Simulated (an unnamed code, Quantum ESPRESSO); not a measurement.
# TlCl (Fm-3m): third-order response, part 2 of 3

Aim: Raman and infrared lines of TlCl (Fm-3m).

Quantum ESPRESSO 8.0 development, patched; DFT LDA, scalar-relativistic, plane waves, PseudoDojo norm-conserving pseudopotentials.

So far. Step 2 (A first look): A gap of 2.2 eV opens on this mesh, so the crystal is taken as an insulator; the start stands at -2.6 GPa. Step 4 (Self-consistent run for the response): The cell stands at -0.019 GPa, close enough for phonons. The relaxed cell has a = 6.194 Å (conventional setting).

## (5) Zone-centre response

At q = 0 one unit cell holds all displacements; symmetry groups them into irreducible representations that are solved one by one. The response to a field gives ε∞ and the Born charges, which polar modes need. Third-order response adds the Raman tensors.

The input, ph.in:

```
phonons
&inputph
   prefix = 'x'
   outdir = './tmp'
   fildyn = 'g.dyn'
   tr2_ph = 1.0d-18
   epsil = .true.
   lraman = .true.
   elop = .true.
/
0.000000000000 0.000000000000 0.000000000000
```

Started as:

```
$ OMP_NUM_THREADS=1 mpirun -n 2 ph.x -nk 2 -in ph.in > ph.out
```

Output:

```text
[banners, grids, parts of the stress and lines that vanish by symmetry left out]
[banner, memory and clock lines left out]
Program PHONON v.8.0dev

     Dynamical matrices for q-points given in input
     (   1q-points):
       N         xq(1)         xq(2)         xq(3)
       1   0.000000000   0.000000000   0.000000000

     ./tmp/x.save/

     IMPORTANT: XC functional enforced from input :
     Exchange-correlation= PW
                           (   1   4   0   0   0   0   0)
     Any further DFT definition will be discarded
     Please, verify this is what you really want

     G-vector sticks info

     Reading collected, re-writing distributed wavefunctions in ./tmp/

     Number and degeneracy of irreps per q-point
       N         xq(1)         xq(2)         xq(3)   N irreps
       1   0.000000000   0.000000000   0.000000000       2
        3   3

     Calculation of q =    0.0000000   0.0000000   0.0000000

     phonons

     bravais-lattice index     =            2
     lattice parameter (alat)  =      11.7050  a.u.
     unit-cell volume          =     400.9214 (a.u.)^3
     number of atoms/cell      =            2
     number of atomic types    =            2
     kinetic-energy cut-off    =      62.0000  Ry
     charge density cut-off    =     248.0000  Ry
     convergence threshold     =      1.0E-18
     beta                      =       0.7000
     number of iterations used =            4
     Exchange-correlation= PW
                           (   1   4   0   0   0   0   0)

     celldm(1)=   11.70504  celldm(2)=    0.00000  celldm(3)=    0.00000
     celldm(4)=    0.00000  celldm(5)=    0.00000  celldm(6)=    0.00000

     crystal axes: (cart. coord. in units of alat)
               a(1) = ( -0.5000  0.0000  0.5000 )
               a(2) = (  0.0000  0.5000  0.5000 )
               a(3) = ( -0.5000  0.5000  0.0000 )

     reciprocal axes: (cart. coord. in units 2 pi/alat)
               b(1) = ( -1.0000 -1.0000  1.0000 )
               b(2) = (  1.0000  1.0000  1.0000 )
               b(3) = ( -1.0000  1.0000 -1.0000 )

     Atoms inside the unit cell:

     Cartesian axes

     site n.  atom      mass           positions (alat units)
        1  Tl    204.3800   tau(    1) = (    0.00000    0.00000    0.00000  )
        2  Cl     35.4500   tau(    2) = (   -0.50000    0.50000    0.50000  )

     Computing dynamical matrix for
                    q = (   0.0000000   0.0000000   0.0000000 )

     49 Sym.Ops. (with q -> -q+G )

     G cutoff =  860.6728  (  26469 G-vectors)     FFT grid: ( 45, 45, 45)
     number of k points=    16
                       cart. coord. in units 2pi/alat
        k(    1) = (   0.0000000   0.0000000   0.0000000), wk =   0.0092593
        k(    2) = (  -0.1666667   0.1666667  -0.1666667), wk =   0.0740741
        k(    3) = (  -0.3333333   0.3333333  -0.3333333), wk =   0.0740741
        [... further k-points left out ...]

     PseudoPot. # 1 for Tl read from file:
     ./pseudo/Tl.upf
     Pseudo is Norm-conserving + core correction, Zval = 13.0

     PseudoPot. # 2 for Cl read from file:
     ./pseudo/Cl.upf
     Pseudo is Norm-conserving + core correction, Zval =  7.0

     Mode symmetry, O_h (m-3m)  point group:

     Electric field:
     Dielectric constant
     Born effective charges as d Force / d E
     Raman tensor
     Electro-optic tensor

     Atomic displacements:
     There are    2 irreducible representations

     Representation     1      3 modes -  To be done

     Representation     2      3 modes -  To be done

     Alpha used in Ewald sum =   2.4000

     Electric Fields Calculation

     The passes end when |ddv_scf|^2 is under  6.1E-20 (on this mesh; tr2_ph alone asks  1.0E-18)

      iter #   1   av.it.:   7.2
      thresh= 1.000E-02 alpha_mix =  0.700 |ddv_scf|^2 =  1.800E-07

      [... iterations left out ...]
      iter #   9   av.it.:  14.0
      thresh= 2.584E-11 alpha_mix =  0.700 |ddv_scf|^2 =  8.887E-21

     End of electric fields calculation

          Dielectric constant in cartesian axis

          (       5.281866470      -0.000000000       0.000000000 )
          (      -0.000000000       5.281866470      -0.000000000 )
          (       0.000000000      -0.000000000       5.281866470 )

          Effective charges (d Force / dE) in cartesian axis without acoustic sum rule applied (asr)

           atom    1  Tl    Mean Z*:        1.89523
      Ex  (        1.89523       -0.00000        0.00000 )
      Ey  (       -0.00000        1.89523        0.00000 )
      Ez  (       -0.00000        0.00000        1.89523 )
           atom    2  Cl    Mean Z*:       -1.90978
      Ex  (       -1.90978        0.00000       -0.00000 )
      Ey  (        0.00000       -1.90978        0.00000 )
      Ez  (       -0.00000        0.00000       -1.90978 )

          Effective charges Sum: Mean:       -0.01455
             -0.01455       -0.00000       -0.00000
              0.00000       -0.01455        0.00000
             -0.00000        0.00000       -0.01455

          Effective charges (d Force / dE) in cartesian axis with asr applied:
           atom    1  Tl    Mean Z*:        1.90251
      E*x (        1.90251       -0.00000        0.00000 )
      E*y (       -0.00000        1.90251       -0.00000 )
      E*z (        0.00000       -0.00000        1.90251 )
           atom    2  Cl    Mean Z*:       -1.90251
      E*x (       -1.90251        0.00000       -0.00000 )
      E*y (        0.00000       -1.90251        0.00000 )
      E*z (       -0.00000        0.00000       -1.90251 )

     Calling punch_plot_e
     Writing on file  drho

     Computing Pc [DH,Drho] |psi>

     Derivative coefficient:  0.001000    Threshold: 1.00E-12
     Message from routine dhdrhopsi:
     some bands at k + dk did not converge to eth_ns: the Raman tensors may be inaccurate, compare with a run at another eth_ns or dek
     Non-scf  u_k: avg # of iterations = 21.6
     Non-scf Du_k: avg # of iterations = 33.8

          Dielectric constant from finite-differences

          (       5.281811763      -0.000000000      -0.000000000 )
          (      -0.000000000       5.281811763       0.000000000 )
          (      -0.000000000       0.000000000       5.281811763 )

              Electro-optic tensor is defined as
            the derivative of the dielectric tensor
              with respect to one electric field
                 units are Rydberg a.u.

            to obtain the static chi^2 multiply by 1/2

            to convert to pm/Volt multiply per 2.7502

          Electro-optic tensor in cartesian axis:

          (      -0.000000000      -0.000000000       0.000000000 )
          (       0.000000000      -0.000000000       0.000000000 )
          (       0.000000000      -0.000000000       0.000000000 )

          (      -0.000000000      -0.000000000       0.000000000 )
          (      -0.000000000      -0.000000000      -0.000000000 )
          (       0.000000000      -0.000000000       0.000000000 )

          (       0.000000000       0.000000000       0.000000000 )
          (       0.000000000       0.000000000       0.000000000 )
          (       0.000000000      -0.000000000       0.000000000 )

          Electro-optic tensor: contribution #   1

          (       0.000000000       0.000000000       0.000000000 )
          (       0.000000000       0.000000000       0.000000000 )
          (      -0.000000000       0.000000000       0.000000000 )

          (      -0.000000000      -0.000000000       0.000000000 )
          (       0.000000000       0.000000000      -0.000000000 )
          (       0.000000000      -0.000000000       0.000000000 )

          (       0.000000000       0.000000000       0.000000000 )
          (       0.000000000      -0.000000000       0.000000000 )
          (      -0.000000000       0.000000000      -0.000000000 )

          Electro-optic tensor: contribution #   2

          (      -0.000000000      -0.000000000      -0.000000000 )
          (      -0.000000000       0.000000000      -0.000000000 )
          (      -0.000000000      -0.000000000      -0.000000000 )

          (      -0.000000000      -0.000000000      -0.000000000 )
          (      -0.000000000       0.000000000      -0.000000000 )
          (      -0.000000000      -0.000000000      -0.000000000 )

          (       0.000000000      -0.000000000       0.000000000 )
          (      -0.000000000      -0.000000000      -0.000000000 )
          (       0.000000000      -0.000000000       0.000000000 )

     Computing Second order response

      iter #   1   av.it.:   9.5
      thresh= 1.000E-02 alpha_mix =  0.700 |ddv_scf|^2 =  1.691E-07

      [... iterations left out ...]
      iter #  11   av.it.:  13.3
      thresh= 5.286E-11 alpha_mix =  0.700 |ddv_scf|^2 =  6.635E-21

          Raman tensor (au^-1) in cartesian axis

           atom      1
          (       0.000000000       0.000000000       0.000000000 )
          (       0.000000000      -0.000000000       0.000000000 )
          (      -0.000000000       0.000000000      -0.000000000 )

          (       0.000000000       0.000000000      -0.000000000 )
          (       0.000000000      -0.000000000       0.000000000 )
          (      -0.000000000       0.000000000      -0.000000000 )

          (       0.000000000       0.000000000       0.000000000 )
          (       0.000000000       0.000000000       0.000000000 )
          (      -0.000000000      -0.000000000      -0.000000000 )

           atom      2
          (      -0.000000000      -0.000000000       0.000000000 )
          (      -0.000000000      -0.000000000       0.000000000 )
          (       0.000000000       0.000000000      -0.000000000 )

          (      -0.000000000      -0.000000000       0.000000000 )
          (      -0.000000000      -0.000000000       0.000000000 )
          (       0.000000000       0.000000000      -0.000000000 )

          (      -0.000000000       0.000000000      -0.000000000 )
          (      -0.000000000       0.000000000      -0.000000000 )
          (       0.000000000       0.000000000      -0.000000000 )

     Raman tensor (A^2)

     atom #    1    pol.  1
      0.827694384348E-20      0.575444667213E-20      0.165538876870E-20
      0.291663735437E-20     -0.275898128116E-20      0.670038311139E-20
     -0.386257379362E-20      0.465085415967E-20     -0.788280366046E-22
     atom #    1    pol.  2
      0.559679059892E-20      0.867108402650E-21     -0.788280366046E-22
      0.307429342758E-20     -0.228601306153E-20      0.780397562385E-20
[...]
atom #    1    pol.  3
[...]
atom #    2    pol.  1
[...]
atom #    2    pol.  2
[...]
atom #    2    pol.  3
[...]
0.906522420952E-21      0.275898128116E-21     -0.985350457557E-21

     Representation #   1 modes #   1   2   3

     Self-consistent Calculation

     The passes end when |ddv_scf|^2 is under  6.1E-20 (on this mesh; tr2_ph alone asks  1.0E-18)

      iter #   1   av.it.:   6.9
      thresh= 1.000E-02 alpha_mix =  0.700 |ddv_scf|^2 =  2.537E-07

      [... iterations left out ...]
      iter #   9   av.it.:  14.1
      thresh= 3.661E-11 alpha_mix =  0.700 |ddv_scf|^2 =  3.635E-21

     End of self-consistent calculation

     Convergence has been achieved

     Representation #   2 modes #   4   5   6

     Self-consistent Calculation

     The passes end when |ddv_scf|^2 is under  6.1E-20 (on this mesh; tr2_ph alone asks  1.0E-18)

      iter #   1   av.it.:   8.6
      thresh= 1.000E-02 alpha_mix =  0.700 |ddv_scf|^2 =  1.829E-06

      [... iterations left out ...]
      iter #   9   av.it.:  13.3
      thresh= 7.942E-11 alpha_mix =  0.700 |ddv_scf|^2 =  4.351E-20

     End of self-consistent calculation

     Convergence has been achieved

     Number of q in the star =    1
     List of q in the star:
          1   0.000000000   0.000000000   0.000000000

          Dielectric constant in cartesian axis

          (       5.281866470      -0.000000000       0.000000000 )
          (      -0.000000000       5.281866470      -0.000000000 )
          (       0.000000000      -0.000000000       5.281866470 )

          Effective charges (d Force / dE) in cartesian axis without acoustic sum rule applied (asr)

           atom    1  Tl    Mean Z*:        1.89523
      Ex  (        1.89523       -0.00000        0.00000 )
      Ey  (       -0.00000        1.89523        0.00000 )
      Ez  (       -0.00000        0.00000        1.89523 )
           atom    2  Cl    Mean Z*:       -1.90978
      Ex  (       -1.90978        0.00000       -0.00000 )
      Ey  (        0.00000       -1.90978        0.00000 )
      Ez  (       -0.00000        0.00000       -1.90978 )

          Effective charges Sum: Mean:       -0.01455
             -0.01455       -0.00000       -0.00000
              0.00000       -0.01455        0.00000
             -0.00000        0.00000       -0.01455

          Effective charges (d Force / dE) in cartesian axis with asr applied:
           atom    1  Tl    Mean Z*:        1.90251
      E*x (        1.90251       -0.00000        0.00000 )
      E*y (       -0.00000        1.90251       -0.00000 )
      E*z (        0.00000       -0.00000        1.90251 )
           atom    2  Cl    Mean Z*:       -1.90251
      E*x (       -1.90251        0.00000       -0.00000 )
      E*y (        0.00000       -1.90251        0.00000 )
      E*z (       -0.00000        0.00000       -1.90251 )

     Diagonalizing the dynamical matrix

     q = (    0.000000000   0.000000000   0.000000000 )

 **************************************************************************
     freq (    1) =      -0.020664 [THz] =      -0.689275 [cm-1]
     freq (    2) =      -0.020664 [THz] =      -0.689275 [cm-1]
     freq (    3) =      -0.020664 [THz] =      -0.689275 [cm-1]
     freq (    4) =       2.709042 [THz] =      90.363923 [cm-1]
     freq (    5) =       2.709042 [THz] =      90.363923 [cm-1]
     freq (    6) =       2.709042 [THz] =      90.363923 [cm-1]
 **************************************************************************

     Mode symmetry, O_h (m-3m)  point group:

     freq (   1-   3) =         -0.7  [cm-1]   --> T_1u G_15  G_4- I
     freq (   4-   6) =         90.4  [cm-1]   --> T_1u G_15  G_4- I
```

This step gave:

| Quantity | Value |
| --- | --- |
| miss of the charge sum rule | 0.01455 e |
| largest acoustic frequency at the zone centre before the sum rule | -0.69 cm⁻¹ |
| highest optical zone-centre mode (no LO-TO term) | 90.36 cm⁻¹ |
| lowest optical zone-centre mode | 90.36 cm⁻¹ |
| mean high-frequency dielectric constant | 5.282 |
| largest Born charge in size (third of the trace) | 1.910 e |

Born charge (rows field, columns displacement), before the sum rule (e), principal values of the symmetric part by kind of site:

```tsv
atom	atoms with these values	low	middle	high	mean
Tl1	1	1.90	1.90	1.90	1.90
Cl2	1	-1.91	-1.91	-1.91	-1.91
```

In full for Cl2:

```
-1.91  0.00  0.00
 0.00 -1.91  0.00
 0.00  0.00 -1.91
```

High-frequency dielectric tensor:

```
5.28 0.00 0.00
0.00 5.28 0.00
0.00 0.00 5.28
```

The acoustic modes at Γ come out as far as 0.7 cm⁻¹ from zero, where they should vanish, a small numerical error; the Born charges miss their sum rule by 0.015 e, which is good.

## (6) Zone-centre analysis

A rigid shift of the crystal must cost nothing, but grids and finite bases break this; the acoustic sum rule is imposed before the matrix is diagonalised again. With Born charges the intensities follow, and the static dielectric tensor.

The input, dynmat.in:

```
&input
   fildyn = 'g.dyn'
   asr = 'simple'
   fileig = 'dynmat.eig'
   lperm = .true.
/
```

Started as:

```
$ dynmat.x -in dynmat.in > dynmat.out
```

Output:

```text
[banner, memory and clock lines left out]
Program DYNMAT v.8.0dev

     Reading Dynamical Matrix from file g.dyn
     ...Force constants read
     ...epsilon and Z* read
     ...Raman cross sections read
     A direction for q was not specified:TO-LO splitting will be absent

     Polarizability (A^3 units)
     multiply by 0.411982 for Clausius-Mossotti correction (not under assume_isolated = 'mt')
        20.243514   -0.000000    0.000000
        -0.000000   20.243514   -0.000000
         0.000000   -0.000000   20.243514

     IR activities are in (D/A)^2/amu units

# mode   [cm-1]    [THz]      IR
    1     -0.00   -0.0000    0.0000
    2     -0.00   -0.0000    0.0000
    3     -0.00   -0.0000    0.0000
    4     90.36    2.7091    2.7642
    5     90.36    2.7091    2.7642
    6     90.36    2.7091    2.7642

Electronic dielectric permittivity tensor (relative, adimensional)
         5.281866   -0.000000    0.000000
        -0.000000    5.281866   -0.000000
         0.000000   -0.000000    5.281866

 ... with zone-center polar mode contributions
        17.434384    0.000000    0.000000
         0.000000   17.434384    0.000000
         0.000000    0.000000   17.434384
```

This step gave:

```yaml
mean_static_dielectric_constant: 17.43
```

Unit eigenvectors of the mass-weighted matrix after the sum rule; no LO-TO term. The modes at Γ (shares of kinetic energy by element, %):

```tsv
mode	frequency (cm⁻¹)	symmetry	Tl %	Cl %
1	0.0	acoustic	85	15
2	0.0	acoustic	85	15
3	0.0	acoustic	85	15
4	90.4	T1u	15	85
5	90.4	T1u	15	85
6	90.4	T1u	15	85
```

Displacements in mode 5 (90.4 cm⁻¹), the largest set to 1:
```
Tl1  0.00  0.00 -0.17
Cl2  0.00  0.00  1.00
```

Degenerate modes summed, no LO-TO term. Infrared lines, with heights relative to the strongest:

```tsv
position (cm⁻¹)	lines merged	label	IR intensity, relative
90	3	T1u	100
```

Static dielectric tensor (ions relaxed, fixed cell):

```
17.43  0.00  0.00
 0.00 17.43  0.00
 0.00  0.00 17.43
```

The rule moves no optical mode by more than 0.1 cm⁻¹.

## (7) Sum rules set otherwise (asr no)

Without the rule the raw error of the acoustic modes shows.

The input, dynmat.in:

```
&input
   fildyn = 'g.dyn'
   asr = 'no'
   fileig = 'dynmat.eig'
   lperm = .true.
/
```

Started as:

```
$ dynmat.x -in dynmat.in > dynmat.out
```

Output:

```text
[banner, memory and clock lines left out]
Program DYNMAT v.8.0dev

     Reading Dynamical Matrix from file g.dyn
     ...Force constants read
     ...epsilon and Z* read
     ...Raman cross sections read
     A direction for q was not specified:TO-LO splitting will be absent

     Polarizability (A^3 units)
     multiply by 0.411982 for Clausius-Mossotti correction (not under assume_isolated = 'mt')
        20.243514   -0.000000    0.000000
        -0.000000   20.243514   -0.000000
         0.000000   -0.000000   20.243514

     IR activities are in (D/A)^2/amu units

# mode   [cm-1]    [THz]      IR
    1     -0.69   -0.0206    0.0000
    2     -0.69   -0.0206    0.0000
    3     -0.69   -0.0206    0.0000
    4     90.36    2.7090    2.7791
    5     90.36    2.7090    2.7791
    6     90.36    2.7090    2.7791

Electronic dielectric permittivity tensor (relative, adimensional)
         5.281866   -0.000000    0.000000
        -0.000000    5.281866   -0.000000
         0.000000   -0.000000    5.281866

 ... with zone-center polar mode contributions
        17.500076   -0.000000    0.000000
        -0.000000   17.500076    0.000000
         0.000000    0.000000   17.500076
```

Numbers from this step:

```yaml
mean_static_dielectric_constant: 17.50
```

Zone-centre frequencies as printed; negative means imaginary. Modes:

```tsv
mode	frequency (cm⁻¹)
1	-0.69
2	-0.69
3	-0.69
4	90.36
5	90.36
6	90.36
```

Against the first rule no mode moves by more than 0.7 cm⁻¹.

## (8) Sum rules set otherwise (asr crystal)

The rule can be imposed in more than one way; the choices should agree where the raw error is small.

The input, dynmat.in:

```
&input
   fildyn = 'g.dyn'
   asr = 'crystal'
   fileig = 'dynmat.eig'
   lperm = .true.
/
```

Started as:

```
$ dynmat.x -in dynmat.in > dynmat.out
```

Output:

```text
[banner, memory and clock lines left out]
Program DYNMAT v.8.0dev

     Reading Dynamical Matrix from file g.dyn
     ...Force constants read
     ...epsilon and Z* read
     ...Raman cross sections read
     Acoustic Sum Rule: || Z*(ASR) - Z*(orig)|| =    1.781924E-02
     Acoustic Sum Rule: ||dyn(ASR) - dyn(orig)||=    1.283512E-05
     A direction for q was not specified:TO-LO splitting will be absent

     Polarizability (A^3 units)
     multiply by 0.411982 for Clausius-Mossotti correction (not under assume_isolated = 'mt')
        20.243514   -0.000000    0.000000
        -0.000000   20.243514   -0.000000
         0.000000   -0.000000   20.243514

     IR activities are in (D/A)^2/amu units

# mode   [cm-1]    [THz]      IR
    1     -0.00   -0.0000    0.0000
    2      0.00    0.0000    0.0000
    3      0.00    0.0000    0.0000
    4     90.36    2.7089    2.7642
    5     90.36    2.7089    2.7642
    6     90.36    2.7089    2.7642

Electronic dielectric permittivity tensor (relative, adimensional)
         5.281866   -0.000000    0.000000
        -0.000000    5.281866   -0.000000
         0.000000   -0.000000    5.281866

 ... with zone-center polar mode contributions
        17.435785    0.000000    0.000000
         0.000000   17.435785   -0.000000
         0.000000   -0.000000   17.435785
```

This step gave:

- mean static dielectric constant: 17.44

Zone-centre frequencies as printed; negative means imaginary. Modes:

```tsv
mode	frequency (cm⁻¹)
1	0
2	0
3	0
4	90.36
5	90.36
6	90.36
```

Against the first rule no mode moves by more than 0.1 cm⁻¹.

[end of part 2 of 3]

[Host names and launcher messages were left out of these logs when they were recorded.]

[Logs are printed without paths, hosts, clocks, repeated set-up lines and the standing remarks that a program may print on its own settings, such as how far it seeks lower states.]

[Hosts, paths, dates, database ids (printed as entryN), source tags and the programs' standing remarks are cut or masked in the printed files.]
